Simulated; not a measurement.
## A failed many-body run on CdMoO4 (I4_1/a)

Aim: the G0W0 gap of CdMoO4 (I4_1/a). The first input has a fault.

Method: G0W0 on LDA, plane waves, PAW.

## Step 1: Set-up

It takes space group I4_1/a (No. 88, tetragonal). Conventional cell: a = 5.156 Å, b = 5.156 Å, c = 11.196 Å, α = 90.00°, β = 90.00°, γ = 90.00°. Nearest to Cd lie 8 O at 2.40 to 2.41 Å. Mo has 4 O at 1.78 Å nearest. O has 1 Mo at 1.78 Å and 2 Cd at 2.40 to 2.41 Å nearest. Farther neighbours and most contacts between anions are not listed.

Geometry: measured cell, ions relaxed with LDA. The runs that relaxed it are not among those shown. The default PAW set here is soft_2. Its files were made with PBE.

## Step 2: First try

The input, input.yaml:

```yaml
crystal:
  lattice:
    - [-2.578, 2.578, 5.598]
    - [2.578, -2.578, 5.598]
    - [2.578, 2.578, -5.598]
  atoms:
    - { symbol: Cd, position: [0.75, 0.25, 0.5] }
    - { symbol: Cd, position: [0.0, 0.0, 0.0] }
    - { symbol: Mo, position: [0.25, 0.75, 0.5] }
    - { symbol: Mo, position: [0.5, 0.5, 0.0] }
    - { symbol: O, position: [0.0069584136, 0.907320453, 0.5872757431] }
    - { symbol: O, position: [0.657320453, 0.57004471, 0.4003620394] }
    - { symbol: O, position: [0.32004471, 0.4196826705, 0.4127242569] }
    - { symbol: O, position: [0.1696826705, 0.2569584136, 0.5996379606] }
    - { symbol: O, position: [0.7430415864, 0.342679547, 0.9127242569] }
    - { symbol: O, position: [0.092679547, 0.67995529, 0.0996379606] }
    - { symbol: O, position: [0.42995529, 0.8303173295, 0.0872757431] }
    - { symbol: O, position: [0.5803173295, 0.9930415864, 0.9003620394] }
kpoints:
  mp_grid: { grid: [4, 4, 4] }
hamiltonian:
  xc: lda
scf:
  occupations: { method: fixed }
gw:
  n_empty_bands: 157
  ecut_chi: 2
  qp_bands: [v4, c4]
  qp_kpoints: band_edges
  screening: { model: contour_deformation }
```

On the command line:

```sh
$ dft run input.yaml --threads 3 --pin off --max-ram 92160MiB --backend cuda --events-out ev --progress --plain --runs-dir out --devices 1 --max-vram 13GiB
```

Numbers of over 12 decimals in the logs are rounded to 6 here.

Log:

```text
GPUs: using 1 of 1 available (devices: 1).
Engine: dft, x86_64-unknown-linux-gnu
Pseudopotentials: kind: paw
Pseudopotential: Cd, paw, valence charge 20, recommended cutoff 420 eV (normal), Cd.paw
Pseudopotential: Mo, paw, valence charge 14, recommended cutoff 420 eV (normal), Mo.paw
Pseudopotential: O, paw, valence charge 6, recommended cutoff 420 eV (normal), O.paw
Functional definition: SPW92
  exchange = slater_x
  correlation = pw_c
device memory: the entry about to start is reckoned to put 4.2 GiB on a device that reports 49.4 GiB free (of which the cap on the GPU budget leaves the run 13.0 GiB)
GPU FFT provider: cuFFT
GPU libraries: cuBLAS 13.8.2, cuFFT 12.4.0, cuSOLVER 12.3.4
Crystal: 12 atoms, lattice volume = 148.819 Å³
Basis set: ecut = 420 eV, 2899 PW (Γ)
Bands: 70, of which v1, the nominal top of the filled ones, is band 58 counted from 1 (57 counted from 0)
Symmetry: 8 space group operations
Space group: I41/a (ITA 88), of the structure as read, at distance tolerance 5.3e-5 Å
k-points: 14 of 64
Non-local potential: Cd, projectors of the file, l = 0: 3, l = 1: 2, l = 2: 2, l = 3: 1
Non-local potential: Mo, projectors of the file, l = 0: 3, l = 1: 2, l = 2: 2, l = 3: 1
Non-local potential: O, projectors of the file, l = 0: 2, l = 1: 2, l = 2: 1
PAW form: soft (Blöchl's): semilocal exchange-correlation on the pseudo side does not see the compensation charge
PAW frozen core: Cd, regenerated for the run's functional, and the local potential with it (the file was generated under x = pbe(κ = 0.804, μ = 0.219515), c = pbe(β = 0.066725))
PAW frozen core: Mo, regenerated for the run's functional, and the local potential with it (the file was generated under x = pbe(κ = 0.804, μ = 0.219515), c = pbe(β = 0.066725))
PAW frozen core: O, regenerated for the run's functional, and the local potential with it (the file was generated under x = pbe(κ = 0.804, μ = 0.219515), c = pbe(β = 0.066725))
PAW one-centre angular grid: Cd, 590 points (default); XC on 64 Gauss nodes
PAW one-centre angular grid: Mo, 590 points (default); XC on 64 Gauss nodes
PAW one-centre angular grid: O, 110 points (default); XC on 64 Gauss nodes
Initial density: superposition of atomic densities (neutral atoms: chi_scale 0, normalization atom), corrected by the library's trained network
Initial wavefunctions: pseudopotential atomic-orbital guess
GPU buffer pool allocated for 91125 grid points (all kernels)
GPU transforms: local potential and band sums: pruned to the plane-wave sphere, on 45×45×45
Functional: x = slater, c = lda
SCF iter   1: F=—  HF=-30364.171983 eV  |F-HF|=—  |Δ(HF+E_count)|=         —  Δρ=1.83e-2  dr2=4.22e-1  ethr=1.77e-3  ⟨swp⟩=4.5  Hψ=3181  notcnv=0  defer=120
preconditioner: auto → Resta (q_TF=auto, 2.617 Å⁻¹)  ε∞=7.4  [insulator: Δε(μ)=2.130 eV  Ē_g=11.035 eV  n_scr=36 (ndim 8)  ℏωp=27.9 eV  f_vac=0.048  ε∞_Penn≈7.4]
SCF iter   2: F=—  HF=-30364.080065 eV  |F-HF|=—  |Δ(HF+E_count)|=   9.19e-2  Δρ=6.76e-3  dr2=7.99e-2  ethr=3.64e-4  ⟨swp⟩=2.4  Hψ=1629  notcnv=0  defer=139
SCF iter   3: F=—  HF=-30364.066215 eV  |F-HF|=—  |Δ(HF+E_count)|=   1.38e-2  Δρ=3.16e-3  dr2=1.33e-2  ethr=6.89e-5  ⟨swp⟩=2.0  Hψ=1296  notcnv=0  defer=140
SCF iter   4: F=—  HF=-30364.062839 eV  |F-HF|=—  |Δ(HF+E_count)|=   3.38e-3  Δρ=1.19e-3  dr2=2.05e-3  ethr=1.15e-5  ⟨swp⟩=2.0  Hψ=1293  notcnv=0  defer=140
SCF iter   5: F=—  HF=-30364.062313 eV  |F-HF|=—  |Δ(HF+E_count)|=   5.26e-4  Δρ=2.19e-4  dr2=8.56e-5  ethr=1.76e-6  ⟨swp⟩=2.0  Hψ=1305  notcnv=0  defer=118
SCF iter   6: F=—  HF=-30364.062310 eV  |F-HF|=—  |Δ(HF+E_count)|=   3.23e-6  Δρ=6.12e-5  dr2=5.03e-6  ethr=7.38e-8  ⟨swp⟩=2.0  Hψ=1297  notcnv=0  defer=104
SCF iter   7: F=—  HF=-30364.062312 eV  |F-HF|=—  |Δ(HF+E_count)|=   2.18e-6  Δρ=1.19e-5  dr2=2.71e-7  ethr=4.34e-9  ⟨swp⟩=1.9  Hψ=1362  notcnv=0  defer=104
[...]
gw.qp_kpoints: band_edges: 12 of 14 stored k-points solved, in 1 pass; an edge of the gap read off the rows below is read off those points alone
    valence top: of the k-points left out ik 2 came nearest to being solved in a further pass, in band 55 (counted from 1, as in the quasiparticle table): it holds the edge there only if its correction is more favourable than any solved in that band by at least 0.420 eV; those differ by 0.222 eV
    conduction bottom: of the k-points left out ik 8 came nearest to being solved in a further pass, in band 61 (counted from 1, as in the quasiparticle table): it holds the edge there only if its correction is more favourable than any solved in that band by at least 1.307 eV; those differ by 0.329 eV
  `?` marks the rows in doubt; gw_qp.tsv's column doubts and the gw_qp event give each row's grounds
    ik  band        ε_KS         Σx   Σc(E_QP)       V_xc       Z   E_QP_lin       E_QP  E_QP is
     0    55      7.9366   -26.0043     2.7538   -21.4026  0.8764     6.0355     6.0887  root
     0    56      8.2675   -26.1547     2.7047   -21.4353  0.8781     6.1846     6.2528  root
     0    57      8.5058   -26.1662     2.7573   -21.4138  0.8777     6.4457     6.5106  root
     0    58      8.5058   -26.1662     2.7573   -21.4138  0.8777     6.4457     6.5106  root
     0    59     10.8534   -14.4905    -2.6926   -20.1118  0.8827    13.8881    13.7821  root ?
     0    60     12.1239   -16.0940    -2.9073   -21.9478  0.8777    15.2089    15.0705  root ?
     0    61     12.3906   -14.3760    -2.8554   -19.8130  0.8764    15.0822    14.9721  root ?
     0    62     12.5476   -16.9678    -2.8995   -22.6786  0.8750    15.4958    15.3589  root ?
     1    55      7.9423   -25.7954     2.7846   -20.9760  0.8756     5.8373     5.9074  root
     1    56      8.0444   -25.8132     2.8047   -20.9457  0.8757     5.9081     5.9815  root
     1    57      8.0550   -26.3558     2.7482   -21.6876  0.8769     6.0715     6.1349  root
     1    58      8.4473   -26.5599     2.7401   -21.7977  0.8781     6.3576     6.4252  root
     1    59     11.5704   -15.3959    -2.8605   -21.1571  0.8783    14.6055    14.4711  root ?
     1    60     12.3085   -16.2616    -2.9560   -22.1469  0.8763    15.3874    15.2378  root ?
     1    61     12.4132   -16.2689    -2.9547   -22.0622  0.8750    15.3973    15.2518  root ?
     1    62     12.4962   -15.5480    -2.9009   -21.3659  0.8776    15.5569    15.4133  root ?
     3    55      7.8707   -26.4938     2.7583   -21.7264  0.8765     5.7952     5.8616  root
     3    56      8.2217   -26.0558     2.7590   -21.3100  0.8770     6.1656     6.2349  root
     3    57      8.3200   -26.0788     2.7621   -21.3115  0.8772     6.2449     6.3147  root
     3    58      8.4221   -26.3323     2.7477   -21.6125  0.8776     6.3863     6.4500  root
     3    59     11.2620   -14.9005    -2.7753   -20.6112  0.8804    14.3082    14.1975  root ?
     3    60     12.1080   -15.2252    -2.8511   -20.9537  0.8787    15.1140    14.9854  root ?
     3    61     12.3102   -15.7440    -2.9019   -21.5290  0.8774    15.3301    15.1933  root ?
     3    62     12.5286   -16.8242    -2.9843   -22.6646  0.8738    15.5372    15.3847  root ?
     4    55      7.7629   -26.0650     2.7976   -21.1975  0.8755     5.6182     5.6930  root
     4    56      8.0013   -25.7396     2.7804   -21.0018  0.8758     5.9811     6.0439  root
[...]
4    59     12.0634   -16.0570    -2.9440   -21.8901  0.8756    15.1003    14.9525  root ?
     4    60     12.2141   -15.9648    -2.9255   -21.7758  0.8762    15.2441    15.0995  root ?
[...]
12    58      8.3290   -26.1597     2.7364   -21.4996  0.8775     6.3467     6.4053  root
[...]
12    62     12.5145   -16.9348    -2.9821   -22.7461  0.8740    15.4907    15.3436  root ?
    13    55      8.2746   -26.4215     2.7079   -21.7844  0.8776     6.2852     6.3454  root
    13    56      8.2746   -26.4215     2.7079   -21.7844  0.8776     6.2852     6.3454  root
    13    57      8.4010   -25.9290     2.7529   -21.1760  0.8773     6.3337     6.4008  root
    13    58      8.4010   -25.9290     2.7529   -21.1760  0.8773     6.3337     6.4008  root
    13    59     11.0668   -13.9348    -2.6954   -19.6620  0.8836    14.2099    14.0986  root ?
    13    60     11.0668   -13.9348    -2.6954   -19.6620  0.8836    14.2099    14.0986  root ?
    13    61     12.5044   -16.9812    -2.9662   -22.7800  0.8744    15.4812    15.3370  root ?
    13    62     12.5044   -16.9812    -2.9662   -22.7800  0.8744    15.4812    15.3370  root ?
[key lines of the parts left out:]
SCF converged after 8 iterations
Free energy (F): -30364.062312 eV
Fermi energy:    8.505778 eV
```

Run time: 86 s. Hardware: 1 × NVIDIA H100 80GB HBM3 (shared by 6 runs) with 3 threads of AMD EPYC 7R13 (Zen 3), shared host; peak memory 1.3 GiB.

**What went wrong?**

The run ended normally, though the input holds a fault or crude settings.

The fault: screening cutoff of a few eV. Such a cutoff keeps only a few plane waves in the dielectric matrix, so local fields and the Coulomb hole are lost.

It printed a gap of 7.27 eV, which is an artefact of the settings.

## Step 3: A better input

G0W0 replaces the xc potential by the self-energy, built once from these orbitals. Only a window of levels is corrected, while the sums run over the empty bands that the input names.

input.yaml, as its differences from that of step 2:

```diff
@@ -25,4 +25,4 @@
 gw:
-  n_empty_bands: 157
-  ecut_chi: 2
+  n_empty_bands: 134
+  ecut_chi: 54
   qp_bands: [v4, c4]
```

Log:

```text
GPUs: using 1 of 1 available (devices: 1).
[...]
GPU FFT provider: cuFFT
GPU libraries: cuBLAS 13.8.2, cuFFT 12.4.0, cuSOLVER 12.3.4
Crystal: 12 atoms, lattice volume = 148.819 Å³
Basis set: ecut = 420 eV, 2899 PW (Γ)
Bands: 70, of which v1, the nominal top of the filled ones, is band 58 counted from 1 (57 counted from 0)
Symmetry: 8 space group operations
[...]
k-points: 14 of 64
[...]
GPU buffer pool allocated for 91125 grid points (all kernels)
[...]
SCF iter   1: F=—  HF=-30364.171983 eV  |F-HF|=—  |Δ(HF+E_count)|=         —  Δρ=1.83e-2  dr2=4.22e-1  ethr=1.77e-3  ⟨swp⟩=4.5  Hψ=3181  notcnv=0  defer=120
[...]
SCF iter   8: F=-30364.062312 eV  HF=-30364.062312 eV  |F-HF|=3.13e-9  |Δ(HF+E_count)|=   4.98e-8  Δρ=2.88e-6  dr2=1.37e-8  ethr=8.62e-11  ⟨swp⟩=8.0  Hψ=2965  notcnv=0
SCF 1 converged in 8 iterations: F = -30364.062312 eV  dr2 = 1.37e-8
[...]
0    55      7.9366   -26.0043     4.6236   -21.4026  0.7428     7.9585     7.9585  root
     0    56      8.2675   -26.1547     4.7455   -21.4353  0.7411     8.2936     8.2937  root
     0    57      8.5058   -26.1662     4.7887   -21.4138  0.7413     8.5420     8.5420  root
     0    58      8.5058   -26.1662     4.7887   -21.4138  0.7413     8.5420     8.5420  root
     0    59     10.8534   -14.4905    -3.9151   -20.1118  0.7894    12.6004    12.5596  root
     0    60     12.1239   -16.0940    -4.0223   -21.9478  0.7712    14.0173    13.9555  root
     0    61     12.3906   -14.3760    -3.8779   -19.8130  0.7788    13.9938    13.9496  root
     0    62     12.5476   -16.9678    -3.8633   -22.6786  0.7631    14.4669    14.3952  root
[...]
13    59     11.0668   -13.9348    -4.0468   -19.6620  0.7944    12.7868    12.7472  root
    13    60     11.0668   -13.9348    -4.0468   -19.6620  0.7944    12.7868    12.7472  root
    13    61     12.5044   -16.9812    -3.9526   -22.7800  0.7617    14.4243    14.3507  root
    13    62     12.5044   -16.9812    -3.9526   -22.7800  0.7617    14.4243    14.3507  root
[key lines of the parts left out:]
SCF converged after 8 iterations
Free energy (F): -30364.062312 eV
Fermi energy:    8.505778 eV
```

Run time: 38 s. Hardware: 1 × NVIDIA H100 80GB HBM3 (shared by 6 runs) with 3 threads; peak memory 1.3 GiB; 54 s of CPU time.

This step gave:

```yaml
bands_summed: 192
rpa_eps_infinity_on_this_mesh_eigenvalues: 4.883, 5.028, 5.028
plane_waves_in_the_screening_matrix: 123
q_points_in_the_mesh: 64
g0w0_gap_on_the_mesh: 3.960 eV
k_of_the_valence_top: 0, 0, 0
k_of_the_conduction_bottom: 0.25, 0.25, -0.25
starting_gap_on_the_mesh: 2.298 eV
z_at_the_valence_top: 0.7413
z_at_the_conduction_bottom: 0.7937
least_direct_g0w0_gap_on_the_computed_points: 4.018 eV
```

The gap on the mesh goes from 2.30 eV to 3.96 eV, a correction of +1.66 eV. Between the two edge states, bare exchange in place of the xc potential would open the gap by 10.47 eV, and correlation takes back 8.80 eV.

## Step 4: What came out

| Property | Result |
| --- | --- |
| first try | converged after 86 s |
| better run | G0W0 gap on the mesh 3.96 eV (4×4×4 mesh, 134 empty bands, screening to 54 eV) |

**Reading.** The second run differs in: empty bands and screening cutoff (eV). Bands and cutoff are finite, so the gap is not at the basis limit. The miss can reach some tenths of an eV and take either sign; the mesh is an error of its own. The many-body steps are scalar-relativistic: spin-orbit coupling is not in them.

[Paths, hosts, dates, memory and timing lines, banners, echoed tables and standing remarks are left out of the program output.]

[Logs are printed without paths, hosts, clocks, repeated set-up lines and the standing remarks that a program may print on its own settings, such as how far it seeks lower states.]

[Runs of the session that timed out or met a known fault of the program may be left out.]

[Cells called generated may have been cut or substituted from an entry of the Crystallography Open Database or the Materials Project.]

[Hosts, paths, dates, database ids (printed as entryN), source tags and the programs' standing remarks are cut or masked in the printed files.]
